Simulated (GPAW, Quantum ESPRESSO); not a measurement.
## N K-edge XANES of Ca2NiN2 (I4/mmm)

What does one-electron theory with a core hole give for the N K edge of Ca2NiN2 (I4/mmm)?

Main program and level: GPAW 26.7.0; X-ray absorption from dipole matrix elements to empty bands, plane-wave PAW PBE.

## Step 1: Set-up

It takes space group I4/mmm (No. 139, tetragonal). The conventional cell has a = 3.572 Å, b = 3.572 Å, c = 12.195 Å, α = 90.00°, β = 90.00°, γ = 90.00°. Nearest to Ni lie 2 N at 1.75 Å. Nearest to Ca lie 5 N at 2.48 to 2.53 Å. Nearest to N lie 1 Ni at 1.75 Å and 5 Ca at 2.48 to 2.53 Å. Farther neighbours and most contacts between anions are not listed.

## Step 2: The field without a hole

A plain self-consistent run shows whether there is a gap and which moments survive; both decide the set-up of the core-hole run.

scf.py reads:

```python
import numpy as np
from ase import Atoms
from ase.parallel import parprint, paropen
from gpaw import GPAW, PW, FermiDirac, Mixer, MixerDif, setup_paths
from gpaw.test import gen
setup_paths.insert(0, '.')
gen('N', name='nch1s', xcname='PBE', corehole=(1, 0, 0), write_xml=True)
from gpaw.mpi import world
world.barrier()

atoms = Atoms('NiCa2N2',
    cell=[[-1.78603, 1.78603, 6.097265],
     [1.78603, -1.78603, 6.097265],
     [1.78603, 1.78603, -6.097265]],
    scaled_positions=[[0, 0, 0],
     [0.65319, 0.65319, 0],
     [0.34681, 0.34681, 0],
     [0.85669, 0.85669, 0],
     [0.14331, 0.14331, 0]],
    magmoms=[2.0, 0.0, 0.0, 0.0, 0.0],
    pbc=True)
atoms.calc = calc = GPAW(legacy_gpaw=True, mode=PW(500, force_complex_dtype=True), xc='PBE', setups={3: 'nch1s'},
    kpts={'size': (5, 5, 5), 'gamma': True}, occupations=FermiDirac(0.05),
    charge=0, mixer=MixerDif(0.05, 8, 50), maxiter=150,
    convergence={'density': 0.0001, 'eigenstates': 1e-6}, txt='scf.txt')
energy = atoms.get_potential_energy() + calc.get_reference_energy()
ef = calc.get_fermi_level()
out = dict(energy=energy, fermi=ef, forces=atoms.get_forces().tolist(), magmoms=atoms.get_magnetic_moments().tolist())
parprint(f'all-electron energy {energy:.4f} eV, Fermi level {ef:.4f} eV')
ev = np.array([[calc.get_eigenvalues(k, s) for k in range(len(calc.get_ibz_k_points()))] for s in range(calc.get_number_of_spins())])
out['homo'], out['lumo'], out['counts'] = ev[ev < ef].max(), ev[ev > ef].min(), sorted(set((ev < ef).sum((0, 2)).tolist()))
out['filled'] = (ev[:, 0] < ef).sum(1).tolist()
import json
with paropen('out.json', 'w') as f:
    json.dump(out, f)
```

On the command line:

```console
OMP_NUM_THREADS=1 mpirun -n 4 gpaw python scf.py
```

Numbers of over 12 decimals in the logs are rounded to 6 here.

Log:

```text
Input parameters:
  convergence: {density: 0.0001,
                eigenstates: 1e-06}
  kpts: {gamma: True,
         size: (5, 5, 5)}
  maxiter: 150
  mixer: {backend: pulay,
          beta: 0.05,
          method: difference,
          nmaxold: 8,
          weight: 50}
  mode: {ecut: 500.0,
         force_complex_dtype: True,
         name: pw}
  occupations: {fixmagmom: False,
                name: fermi-dirac,
                width: 0.05}
  setups: {3: nch1s}
  xc: PBE

Initialize ...

[... PAW data sets ...]

Reference energy: -81353.180013  # eV

Spin-polarized calculation.
Initial magnetic moment: 2.000000

[... convergence settings ...]
Symmetries present (total): 8
  [... symmetry matrices ...]

125 k-points: 5 x 5 x 5 Monkhorst-Pack grid
18 k-points in the irreducible part of the Brillouin zone
       k-points in crystal coordinates                weights
   0:     0.00000000    0.00000000    0.00000000          1/125
   1:     0.20000000   -0.20000000    0.00000000          4/125
   2:     0.20000000   -0.20000000    0.20000000          4/125
   3:     0.20000000    0.00000000    0.00000000          8/125
   4:     0.20000000    0.20000000   -0.20000000          2/125
   5:     0.40000000   -0.40000000    0.00000000          4/125
   6:     0.40000000   -0.40000000    0.20000000          8/125
   7:     0.40000000   -0.40000000    0.40000000          4/125
   8:     0.40000000   -0.20000000    0.00000000         16/125
   9:     0.40000000   -0.20000000    0.20000000          8/125
          ...
  17:     0.40000000    0.40000000    0.40000000          8/125

Wave functions: Plane wave expansion
  Cutoff energy: 500.000 eV
  Number of coefficients (min, max): 1957, 2018
  Pulay-stress correction: 0.000000 eV/Ang^3 (de/decut=0.000000)
  Using FFTW library
  Wavefunction extrapolation:
    Improved wavefunction reuse through dual PAW basis

Occupation numbers: Fermi-Dirac:
  width: 0.0500  # eV

Eigensolver
   Davidson(niter=2)

Densities:
  Coarse grid: 35*35*35 grid
  Fine grid: 70*70*70 grid
  Total Charge: 0.000000

Density mixing:
  Method: difference
  Backend: pulay
  Linear mixing parameter: 0.05
  old densities: 8
  Width of damping distribution: 1.1
  Damping of long wavelength oscillations: 50

[... Hamiltonian set-up ...]
Number of atoms: 5
Number of atomic orbitals: 30
Number of bands in calculation: 30
Number of valence electrons: 46
Bands to converge: occupied

... initialized

Initializing position-dependent things.

Density initialized from atomic densities
Creating initial wave functions:
  30 bands from LCAO basis set

       N

       Ca

       Ca

       N

       Ni

Atomic positions and initial magnetic moments

Positions:
   0 Ni     0.000000    0.000000    0.000000    ( 0.0000,  0.0000,  2.0000)
   1 Ca     0.000000   -0.000000    7.965345    ( 0.0000,  0.0000,  0.0000)
   2 Ca     0.000000   -0.000000    4.229185    ( 0.0000,  0.0000,  0.0000)
   3 N     -0.000000    0.000000   10.446932    ( 0.0000,  0.0000,  0.0000)
   4 N      0.000000   -0.000000    1.747598    ( 0.0000,  0.0000,  0.0000)

Unit cell:
           periodic     x           y           z      points  spacing
  1. axis:    yes   -1.786030    1.786030    6.097265    35     0.0979
  2. axis:    yes    1.786030   -1.786030    6.097265    35     0.0979
  3. axis:    yes    1.786030    1.786030   -6.097265    35     0.0722

  Lengths:   6.599731   6.599731   6.599731
  Angles:  148.597477 148.597477  45.004139

Effective grid spacing dv^(1/3) = 0.1220

iter:   1   -32.130287                   +2.0050
iter:   2   -31.617066   -0.28  -1.03    +2.0015
iter:   3   -30.321856   -0.41  -1.12    +1.9990
iter:   4   -30.519500   -1.11  -1.40    +1.9484
iter:   5   -31.982216   -0.41  -1.41    +1.8371
iter:   6   -30.472652   -1.22  -1.38    +1.7843
iter:   7   -30.459999   -1.82  -1.62    +1.5355
iter:   8   -30.423465   -2.36  -1.67    +2.1912
[...]
iter:  12   -30.178241   -3.77  -2.20    +1.8334
iter:  13   -30.152120   -2.97  -2.27    +1.9015
iter:  14   -30.152204   -3.68  -2.64    +1.8974
iter:  15   -30.150235c  -4.22  -2.77    +1.8961
iter:  16   -30.150456c  -4.40  -2.89    +1.8950
iter:  17   -30.149132c  -3.87  -2.90    +1.8910
iter:  18   -30.148664c  -4.28  -3.64    +1.9148
iter:  19   -30.149295c  -4.86  -3.63    +1.8798
iter:  20   -30.149280c  -4.90  -3.74    +1.8665
iter:  21   -30.148997c  -5.00  -3.33    +1.8567
iter:  22   -30.149137c  -5.96  -3.55    +1.8615
iter:  23   -30.149124c  -5.08  -3.50    +1.8615
iter:  24   -30.149106c  -6.14c -4.15c   +1.8616

Converged after 24 iterations.

Dipole moment: (-0.000000, 0.000000, -0.000000) |e|*Ang

Total magnetic moment: (0.000000, 0.000000, 1.861593)
Local magnetic moments:
   0 Ni ( 0.000000,  0.000000,  0.996476)
   1 Ca ( 0.000000,  0.000000,  0.019813)
   2 Ca ( 0.000000,  0.000000,  0.019813)
   3 N  ( 0.000000,  0.000000,  0.135333)
   4 N  ( 0.000000,  0.000000,  0.135333)

Energy contributions relative to reference atoms: (reference = -81353.180013)

Kinetic:        +18.980622
Potential:      -11.842199
External:        +0.000000
XC:             -36.010452
Entropy (-ST):   -0.012432
Local:           -1.270861
SIC:             +0.000000
--------------------------
Free energy:    -30.155322
Extrapolated:   -30.149106

Spin contamination: 0.103687 electrons
Showing only first 2 kpts
                      Up                     Down
 Kpt  Band  Eigenvalues  Occupancy  Eigenvalues  Occupancy
  0    21      4.46557    1.00000      5.03996    1.00000
  0    22      5.70647    0.73985      6.75153    0.00000
  0    23      5.70666    0.73909      6.75166    0.00000
  0    24      8.15839    0.00000      8.46143    0.00000

  1    21      4.21125    1.00000      4.84148    1.00000
  1    22      5.06380    1.00000      6.16373    0.00030
  1    23      5.14518    1.00000      6.22282    0.00009
  1    24      8.17574    0.00000      8.35511    0.00000

Fermi level: 5.75873

No gap
No difference between direct/indirect transitions

Forces in eV/Ang:
  0 Ni    0.00000    0.00000   -0.00000
  1 Ca   -0.00000   -0.00000   -0.16490
  2 Ca   -0.00000   -0.00000    0.16490
  3 N     0.00000   -0.00000   -0.68283
  4 N     0.00000   -0.00000    0.68283
Scalar-relativistic atomic PBE calculation for N (Nitrogen, Z=7)
Core hole in 1s state (1s occupation: 2.0)
300 radial gridpoints.
|------------------------------------------------|
|------------------------------------------------|
[... the atom generator's iteration count ...]

Energy contributions:
-------------------------
Kinetic:      +54.339986
XC:            -6.566540
Potential:   -102.225710
-------------------------
Total:        -54.452265

state      eigenvalue         ekin         rmax
-----------------------------------------------
1s^2.0 :   -14.137683    22.057244        0.148
2s^2.0 :    -0.682897     2.376541        1.013
2p^3.0 :    -0.260504     1.824138        0.974
-----------------------------------------------
(units: Bohr and Hartree)

Generating PAW setup
Kinetic energy of the core from tauc = 44.141722
Cutoffs:
rc(s)=1.140
rc(p)=1.000
rc(d)=1.090
rc(vbar)=1.120
rc(comp)=1.090
rc(nct)=1.140

Kinetic energy of the core states: 44.114489
Charge: 0.0
Core electrons: 2.0
Valence electrons: 5.0
Pseudo-core charge: 0.012446
Shape function alpha=8.417
Pseudo-electron charge 5.019651
state    eigenvalue         norm
--------------------------------
2s(2) :    -0.682897     1.073459
*s    :     0.317103
2p(3) :    -0.260504     0.953429
*p    :     0.739496
*d    :     0.000000
--------------------------------

Diagonalizing with gridspacing h=0.050

state   all-electron     PAW
-------------------------------
2s:      -0.682897    -0.683965
2p:      -0.260504    -0.262602
*d:                    0.047814
*f:                    0.075943
-------------------------------
all-electron energy -81383.3291 eV, Fermi level 5.7587 eV
```

The job ended after 51 s (4 MPI ranks of Arm Neoverse V2, shared host; peak memory 0.4 GiB).

The mesh shows no gap, so the system is treated as a metal and the core electron is put at the Fermi level (neutral cell).

Site moments (μB): 1.00, 0.02, 0.02, 0.14, 0.14.

## Step 3: Reference energy of the supercell

The photon energy needs a difference of total energies, so the cell and mesh of the coming hole run are first run without a hole.

scf.py, as its differences from that of step 2:

```diff
@@ -10,15 +10,20 @@
 
-atoms = Atoms('NiCa2N2',
-    cell=[[-1.78603, 1.78603, 6.097265],
-     [1.78603, -1.78603, 6.097265],
-     [1.78603, 1.78603, -6.097265]],
+atoms = Atoms('Ni2Ca4N4',
+    cell=[[3.57206, -3.57206, 0],
+     [3.57206, 3.57206, 0],
+     [-1.78603, 1.78603, 6.097265]],
     scaled_positions=[[0, 0, 0],
-     [0.65319, 0.65319, 0],
-     [0.34681, 0.34681, 0],
-     [0.85669, 0.85669, 0],
-     [0.14331, 0.14331, 0]],
-    magmoms=[2.0, 0.0, 0.0, 0.0, 0.0],
+     [0.5, 0.5, 0],
+     [0.65319, 0, 0.30638],
+     [0.15319, 0.5, 0.30638],
+     [0.34681, 0, 0.69362],
+     [0.84681, 0.5, 0.69362],
+     [0.85669, 0, 0.71338],
+     [0.35669, 0.5, 0.71338],
+     [0.14331, 0, 0.28662],
+     [0.64331, 0.5, 0.28662]],
+    magmoms=[2.0, 2.0, 0.0, 0.0, 0.0, 0.0, 0.0, 0.0, 0.0, 0.0],
     pbc=True)
-atoms.calc = calc = GPAW(legacy_gpaw=True, mode=PW(500, force_complex_dtype=True), xc='PBE', setups={3: 'nch1s'},
-    kpts={'size': (5, 5, 5), 'gamma': True}, occupations=FermiDirac(0.05),
+atoms.calc = calc = GPAW(legacy_gpaw=True, mode=PW(500, force_complex_dtype=True), xc='PBE', setups={6: 'nch1s'},
+    kpts={'size': (4, 3, 4), 'gamma': True}, occupations=FermiDirac(0.1),
     charge=0, mixer=MixerDif(0.05, 8, 50), maxiter=150,
```

Log:

```text
Input parameters:
  convergence: {density: 0.0001,
                eigenstates: 1e-06}
  kpts: {gamma: True,
         size: (4, 3, 4)}
  maxiter: 150
  mixer: {backend: pulay,
          beta: 0.05,
          method: difference,
          nmaxold: 8,
          weight: 50}
  mode: {ecut: 500.0,
         force_complex_dtype: True,
         name: pw}
  occupations: {fixmagmom: False,
                name: fermi-dirac,
[...]
warnings.warn('Using symmetrized grid: ({},{},{}).\n'.format(*N_c))
<dir> UserWarning: Using symmetrized grid: (35,27,35).

  warnings.warn('Using symmetrized grid: ({},{},{}).\n'.format(*N_c))
<dir> UserWarning: Initial realspace grid (27,27,35) inconsistent with symmetries.
  warnings.warn(
<dir> UserWarning: Using symmetrized grid: (35,27,35).

  warnings.warn('Using symmetrized grid: ({},{},{}).\n'.format(*N_c))
all-electron energy -162766.6362 eV, Fermi level 5.7378 eV
[key lines of the parts left out:]
Converged after 38 iterations.
Dipole moment: (0.000000, -0.000000, -0.000000) |e|*Ang
Free energy:    -60.336543
Fermi level: 5.73778
```

Run time: 2 min. Hardware: 4 MPI ranks; peak memory 0.38 GiB; 8.1 min of CPU time.

Reference energy: -162766.636 eV with the cores included.

(Part 1 of 2 ends here.)

[Banner, clock and machine lines of the logs are left out without a mark of their own.]

[Logs are printed without paths, hosts, clocks, repeated set-up lines and the standing remarks that a program may print on its own settings, such as how far it seeks lower states.]

[Hosts, paths, dates, database ids (printed as entryN), source tags and the programs' standing remarks are cut or masked in the printed files.]

[Lists of maxima count a maximum above −3 eV only where it reaches 4 % of the highest in the window and stands out from its surroundings by 2 % of it (1.5 % where it reaches 55 %); shoulders and weaker maxima are passed over, and of the rest the first, up to two pre-edge ones and the few strongest are named.]

[This study's Quantum ESPRESSO runs used version 7.5.]
